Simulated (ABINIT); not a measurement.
# CsH (Fm-3m): G0W0 with and without spin-orbit coupling

Aim: spinor G0W0 for CsH (Fm-3m) beside the scalar-relativistic result.

Calculated with ABINIT 10.8.3; PBEsol and many-body steps on it, plane waves.

The database entry behind the starting cell differs from later determinations by our own check (0.1 to 0.3 % short, probably kX units), so it need not match the best structure at ambient conditions.

**1. Set-up**

It takes space group Fm-3m (No. 225, cubic). Conventional cell: a = 6.376 Å, b = 6.376 Å, c = 6.376 Å, α = 90.00°, β = 90.00°, γ = 90.00°. Nearest to Cs lie 6 H at 3.19 Å. Nearest to H lie 6 Cs at 3.19 Å. Farther neighbours are not listed.

The cell and positions come from the Crystallography Open Database and are kept as given unless a step says otherwise. Spin-orbit coupling is left out unless a step names it.

**2. Empty states on the mesh, 4×4×4 mesh, 40 bands**

This step: ABINIT 10.8.3; DFT, PBEsol, plane waves, norm-conserving pseudopotentials.

The sums over transitions need many empty states on a uniform mesh; this step solves for them.

Contents of run.abi:

```
acell 3*1.0 Angstrom
rprim 
  -0.000000000000 3.188000000000 3.188000000000
  3.188000000000 -0.000000000000 3.188000000000
  3.188000000000 3.188000000000 -0.000000000000
ntypat 2
znucl 55 1
natom 2
typat 1 2
xred 
  0.000000000000 0.000000000000 0.000000000000
  0.500000000000 0.500000000000 0.500000000000
pp_dirpath "pseudos"
pseudos "Cs.upf, H.upf"
ecut 32
ngkpt 4 4 4
nshiftk 1
shiftk 0 0 0
kptopt 1
chksymbreak 0
iscf -2
irdden 1
istwfk *1
nband 40
nbdbuf 4
tolwfr 1e-09
nstep 60
prtvol 0
indata_prefix "in"
outdata_prefix "out"
tmpdata_prefix "tmp"
```

Launch:

```bash
> OMP_NUM_THREADS=1 mpirun -n 4 abinit run.abi > log
```

Numbers of over 12 decimals in the logs are rounded to 6 here.

The log of the run:

```text
.Version 10.8.3 of ABINIT. v10.8.2 released Aug 2026.

 Symmetries : space group Fm -3 m (#225); Bravais cF (face-center cubic)
[... echo of the input left out ...]
== DATASET  1 ==================================================================
-   mpi_nproc: 4, omp_nthreads: 1 (-1 if OMP is not activated)

--- !DatasetInfo
iteration_state: {dtset: 1, }
dimensions: {natom: 2, nkpt: 8, mband: 40, nsppol: 1, nspinor: 1, nspden: 1, mpw: 3828, }
cutoff_energies: {ecut:  32.0, pawecutdg:  -1.0, }
[...]
0.77897    0.80444    0.80444    0.80444    0.88029    0.88029    0.88531    1.09074
   1.09074    1.09074    1.15707    1.15707    1.16840    1.20566    1.20566    1.20566
 prteigrs : prtvol=0 or 1, do not print more k-points.

== END DATASET(S) ==============================================================
================================================================================

 -outvars: echo values of variables after computation  --------
            nband          40
             nkpt           8
          spgroup         225
 [... the other variables as echoed above ...]

 Calculation completed.
```

It took 7.5 s on 4 MPI ranks of Arm Neoverse V2, shared host; peak memory 0.27 GiB; 29 s of CPU time.

Numbers from this step:

| Property | Result |
| --- | --- |
| gap | 2.149 eV |
| k of the valence top | 0.5, 0, 0 |
| k of the conduction bottom | 0.5, 0, 0 |
| least direct gap | 2.149 eV |
| k points computed | 8 |
| lowest point of the top converged band, above the valence top | 25.49 eV |

On this mesh the gap is 2.149 eV.

The density comes from a self-consistent run that is not shown.

**3. Screening, 4×4×4 mesh, 36 bands, screening to 98 eV**

The RPA dielectric matrix is built and inverted for each q.

This step: RPA screening on PBEsol, plane waves, norm-conserving pseudopotentials.

run.abi, as its differences from that of step 2:

```diff
@@ -20,10 +20,11 @@
 chksymbreak 0
-iscf -2
-irdden 1
 istwfk *1
-nband 40
-nbdbuf 4
-tolwfr 1e-09
-nstep 60
-prtvol 0
+occopt 1
+irdwfk 1
+optdriver 3
+nband 36
+ecuteps 3.6
+inclvkb 0
+awtr 1
+symchi 1
 indata_prefix "in"
```

The log of the run:

```text
.Version 10.8.3 of ABINIT. v10.8.2 released Aug 2026.

 Symmetries : space group Fm -3 m (#225); Bravais cF (face-center cubic)
[... echo of the input left out ...]
== DATASET  1 ==================================================================
-   mpi_nproc: 4, omp_nthreads: 1 (-1 if OMP is not activated)

--- !DatasetInfo
iteration_state: {dtset: 1, }
dimensions: {natom: 2, nkpt: 8, mband: 36, nsppol: 1, nspinor: 1, nspden: 1, mpw: 3828, }
cutoff_energies: {ecut:  32.0, pawecutdg:  -1.0, }
electrons: {nelect:   1.00000000E+01, charge:   0.00000000E+00, occopt:   1.00000000E+00, tsmear:   1.00000000E-02, }

 SCREENING: Calculation of the susceptibility and dielectric matrices

 Based on a program developped by R.W. Godby, V. Olevano, G. Onida, and L. Reining.
 Incorporated in ABINIT by V. Olevano, G.-M. Rignanese, and M. Torrent.
.Using double precision arithmetic ; gwpc =  8

[... cell and pseudopotentials left out ...]
--------------------------------------------------------------------------------

 ==== K-mesh for the wavefunctions ====
 Number of points in the irreducible wedge :     8
[... list of points left out ...]
 Together with 48 symmetry operations and time-reversal symmetry
 yields    64 points in the full Brillouin Zone.

 ==== Q-mesh for the screening function ====
 Number of points in the irreducible wedge :     8
[... list of points left out ...]
 Together with 48 symmetry operations and time-reversal symmetry
 yields    64 points in the full Brillouin Zone.

 setmesh: FFT mesh size selected  =    30x   30x   30
          total number of points  =        27000

 vcoul_init : cutoff-mode = AUXILIARY_FUNCTION
 q-points for optical limit:   1
     1)      0.000010    0.000020    0.000030

- screening: taking advantage of time-reversal symmetry
- Maximum band index for partially occupied states nbvw = 5
- Remaining bands to be divided among processors   nbcw = 31
- Number of bands treated by each node ~7

 Number of electrons calculated from density =   10.0000; Expected =   10.0000
 average of density, n =  0.022867
 r_s =    2.1856
 omega_plasma =   14.5870 [eV]

 calculating chi0 at frequencies [eV] :
  1    0.000000E+00    0.000000E+00
  2    0.000000E+00    1.458696E+01

--------------------------------------------------------------------------------
  q-point number  1        q = ( 0.000000, 0.000000, 0.000000) [r.l.u.]
--------------------------------------------------------------------------------
[... chi0 elements left out ...]
 For q-point:  0.000010 0.000020 0.000030
  dielectric constant =   2.9448
  dielectric constant without local fields =   3.3893

  Average fulfillment of the sum rule on Im[epsilon] for q-point    1 :     60.79  [%]
[... wings left out ...]
  q-point number  2        q = ( 0.250000, 0.000000, 0.000000) [r.l.u.]
--------------------------------------------------------------------------------
[... chi0 elements left out ...]
  Average fulfillment of the sum rule on Im[epsilon] for q-point    2 :     89.39  [%]

 [... 6 further q-points ...]
```

It took 4.2 s on 4 MPI ranks; peak memory 0.51 GiB; 17 s of CPU time.

This step gave:

| Quantity | Value |
| --- | --- |
| ε∞ with local fields, on this mesh, along the program's q direction | 2.945 |
| the same without local fields | 3.389 |
| plasma frequency | 14.59 eV |
| plane waves in the screening matrix | 137 |

Local fields lower ε∞ by 13 %.

**4. Scalar-relativistic**

The self-energy is evaluated for the states that the input lists, and the levels follow from it, in one-shot runs by the linearised quasiparticle equation.

This step: G0W0 on PBEsol, plane waves, norm-conserving pseudopotentials.

run.abi, as its differences from that of step 3:

```diff
@@ -23,8 +23,17 @@
 irdwfk 1
-optdriver 3
+optdriver 4
 nband 36
+gwcalctyp 0
+ecutsigx 32
+symsigma 1
+nkptgw 2
+kptgw 
+  0.5000000000 0.0000000000 0.0000000000
+  0.0000000000 0.0000000000 0.0000000000
+bdgw 
+  3 8
+  2 8
 ecuteps 3.6
-inclvkb 0
-awtr 1
-symchi 1
+irdscr 1
+ppmodel 1
 indata_prefix "in"
```

The log of the run:

```text
.Version 10.8.3 of ABINIT. v10.8.2 released Aug 2026.

 Symmetries : space group Fm -3 m (#225); Bravais cF (face-center cubic)
[... echo of the input left out ...]
== DATASET  1 ==================================================================
-   mpi_nproc: 4, omp_nthreads: 1 (-1 if OMP is not activated)

--- !DatasetInfo
iteration_state: {dtset: 1, }
dimensions: {natom: 2, nkpt: 8, mband: 36, nsppol: 1, nspinor: 1, nspden: 1, mpw: 3828, }
cutoff_energies: {ecut:  32.0, pawecutdg:  -1.0, }
electrons: {nelect:   1.00000000E+01, charge:   0.00000000E+00, occopt:   1.00000000E+00, tsmear:   1.00000000E-02, }

 SIGMA: Calculation of the GW corrections

 Based on a program developped by R.W. Godby, V. Olevano, G. Onida, and L. Reining.
 Incorporated in ABINIT by V. Olevano, G.-M. Rignanese, and M. Torrent.
.Using double precision arithmetic ; gwpc =  8

[... cell and pseudopotentials left out ...]
--------------------------------------------------------------------------------

 ==== K-mesh for the wavefunctions ====
 Number of points in the irreducible wedge :     8
[... list of points left out ...]
 Together with 48 symmetry operations and time-reversal symmetry
 yields    64 points in the full Brillouin Zone.

 ==== Q-mesh for screening function ====
 Number of points in the irreducible wedge :     8
[... list of points left out ...]
 Together with 48 symmetry operations and time-reversal symmetry
 yields    64 points in the full Brillouin Zone.

 vcoul_init : cutoff-mode = AUXILIARY_FUNCTION
 q-points for optical limit:   1
     1)      0.000010    0.000020    0.000030
 setmesh: FFT mesh size selected  =    45x   45x   45
          total number of points  =        91125

 Number of electrons calculated from density =   10.0000; Expected =   10.0000
 average of density, n =  0.022867
 r_s =    2.1856
 omega_plasma =   14.5870 [eV]

 === KS Band Gaps ===
  >>>> For spin  1
   Minimum direct gap =   2.1492 [eV], located at k-point      :   0.5000  0.0000  0.0000
   Fundamental gap    =   2.1492 [eV], Top of valence bands at :   0.5000  0.0000  0.0000
                                       Bottom of conduction at :   0.5000  0.0000  0.0000
 SIGMA fundamental parameters:
 PLASMON POLE MODEL  1
 number of plane-waves for SigmaX                 3767
 number of plane-waves for SigmaC and W            137
 number of plane-waves for wavefunctions          3767
 number of bands                                    36
 number of independent spin polarizations            1
 number of spinorial components                      1
 number of k-points in IBZ                           8
 number of q-points in IBZ                           8
 number of symmetry operations                      48
 number of k-points in BZ                           64
 number of q-points in BZ                           64
 number of frequencies for dSigma/dE                 9
 frequency step for dSigma/dE [eV]                0.25
 number of omega for Sigma on real axis              0
 max omega for Sigma on real axis  [eV]           0.00
 zcut for avoiding poles [eV]                     0.10

 EPSILON^-1 parameters (SCR file):
 dimension of the eps^-1 matrix on file            137
 dimension of the eps^-1 matrix used               137
 number of plane-waves for wavefunctions          3767
 number of bands                                    36
 number of q-points in IBZ                           8
 number of frequencies                               2
 number of real frequencies                          1
 number of imag frequencies                          1

 matrix elements of self-energy operator (all in [eV])

 Perturbative Calculation

--- !SelfEnergy_ee
iteration_state: {dtset: 1, }
kpoint     : [   0.500,    0.000,    0.000, ]
spin       : 1
KS_gap     :    2.149
QP_gap     :    4.088
Delta_QP_KS:    1.938
data: !SigmaeeData |
     Band     E0 <VxcDFT>   SigX SigC(E0)      Z dSigC/dE  Sig(E)    E-E0       E
        3  -6.117 -12.985 -17.450   2.611   0.787  -0.271 -14.443  -1.459  -7.576
        4  -6.117 -12.985 -17.450   2.611   0.787  -0.271 -14.443  -1.459  -7.576
        5   1.863 -10.171 -13.462   1.895   0.780  -0.282 -11.259  -1.088   0.774
        6   4.012  -6.523  -2.803  -2.704   0.836  -0.196  -5.673   0.850   4.862
        7   6.546  -7.919  -3.604  -2.816   0.827  -0.210  -6.680   1.238   7.784
        8   6.546  -7.919  -3.604  -2.816   0.827  -0.210  -6.680   1.238   7.784

--- !SelfEnergy_ee
iteration_state: {dtset: 1, }
kpoint     : [   0.000,    0.000,    0.000, ]
spin       : 1
KS_gap     :    6.920
QP_gap     :    9.458
Delta_QP_KS:    2.538
data: !SigmaeeData |
     Band     E0 <VxcDFT>   SigX SigC(E0)      Z dSigC/dE  Sig(E)    E-E0       E
[...]
6   7.007  -7.905  -3.360  -3.002   0.822  -0.217  -6.637   1.269   8.276
        7   7.007  -7.905  -3.360  -3.002   0.822  -0.217  -6.637   1.269   8.276
        8   7.007  -7.905  -3.360  -3.002   0.822  -0.217  -6.637   1.269   8.276

== END DATASET(S) ==============================================================
================================================================================

 -outvars: echo values of variables after computation  --------
           etotal      0.0000000000E+00
            nband          36
             nkpt           8
          spgroup         225
 [... the other variables as echoed above ...]

 Calculation completed.
```

The job ended after 3.5 s (4 MPI ranks; peak memory 0.57 GiB).

Numbers from this step:

| Item | Value |
| --- | --- |
| G0W0 gap on the points computed | 4.088 eV |
| starting gap on the mesh | 2.149 eV |
| k of the valence top | 0.5, 0, 0 |
| k of the conduction bottom | 0.5, 0, 0 |
| Z at the valence top | 0.78 |
| Z at the conduction bottom | 0.836 |
| least direct G0W0 gap on the computed points | 4.088 eV |

The gap on the mesh goes from 2.15 eV to 4.09 eV, a correction of +1.94 eV.

**5. Empty states on the mesh, 4×4×4 mesh, 78 bands**

This step: DFT, PBEsol with spin-orbit coupling, plane waves, norm-conserving pseudopotentials.

run.abi, as its differences from that of step 4:

```diff
@@ -15,2 +15,3 @@
 ecut 32
+nspinor 2
 ngkpt 4 4 4
@@ -20,20 +21,10 @@
 chksymbreak 0
+iscf -2
+irdden 1
 istwfk *1
-occopt 1
-irdwfk 1
-optdriver 4
-nband 36
-gwcalctyp 0
-ecutsigx 32
-symsigma 1
-nkptgw 2
-kptgw 
-  0.5000000000 0.0000000000 0.0000000000
-  0.0000000000 0.0000000000 0.0000000000
-bdgw 
-  3 8
-  2 8
-ecuteps 3.6
-irdscr 1
-ppmodel 1
+nband 78
+nbdbuf 6
+tolwfr 1e-09
+nstep 60
+prtvol 0
 indata_prefix "in"
```

The log of the run:

```text
.Version 10.8.3 of ABINIT. v10.8.2 released Aug 2026.

 Symmetries : space group Fm -3 m (#225); Bravais cF (face-center cubic)
[... echo of the input left out ...]
== DATASET  1 ==================================================================
-   mpi_nproc: 4, omp_nthreads: 1 (-1 if OMP is not activated)

--- !DatasetInfo
iteration_state: {dtset: 1, }
dimensions: {natom: 2, nkpt: 8, mband: 78, nsppol: 1, nspinor: 2, nspden: 1, mpw: 3828, }
cutoff_energies: {ecut:  32.0, pawecutdg:  -1.0, }
[...]
0.88054    0.88054    0.88054    0.88054    0.88540    0.88540    1.09009    1.09009
   1.09070    1.09070    1.09070    1.09070    1.15724    1.15724    1.15724    1.15724
   1.16892    1.16892    1.19609    1.19611    1.21038    1.21038
 prteigrs : prtvol=0 or 1, do not print more k-points.

== END DATASET(S) ==============================================================
================================================================================

 -outvars: echo values of variables after computation  --------
            nband          78
             nkpt           8
          spgroup         225
 [... the other variables as echoed above ...]

 Calculation completed.
```

It took 43 s on 4 MPI ranks; peak memory 0.37 GiB; 2.9 min of CPU time.

This step gave:

| Property | Result |
| --- | --- |
| gap | 2.143 eV |
| k of the valence top | 0.5, 0, 0 |
| k of the conduction bottom | 0.5, 0, 0 |
| least direct gap | 2.143 eV |
| k points computed | 8 |
| lowest point of the top converged band, above the valence top | 25.48 eV |

On this mesh the gap is 2.143 eV.

The density comes from a self-consistent run that is not shown, made with spin-orbit coupling and fully relativistic files.

(Part 1 of 2 ends here.)

[Paths, hosts, dates, memory and timing lines, banners, echoed tables and standing remarks are left out of the program output.]

[Logs are printed without paths, hosts, clocks, repeated set-up lines and the standing remarks that a program may print on its own settings, such as how far it seeks lower states.]

[Runs of the session that timed out or met a known fault of the program may be left out.]

[Hosts, paths, dates, database ids (printed as entryN), source tags and the programs' standing remarks are cut or masked in the printed files.]

[G0W0 gaps are taken among the corrected bands and points alone; a level outside them can change the order at an edge.]

[Where the unnamed code stands beside ABINIT at settings called matched, ABINIT's density can come from a denser mesh and the files from another edition; pairs whose starting gaps differed by over 0.03 eV were left out, so agreement reads better than it is.]
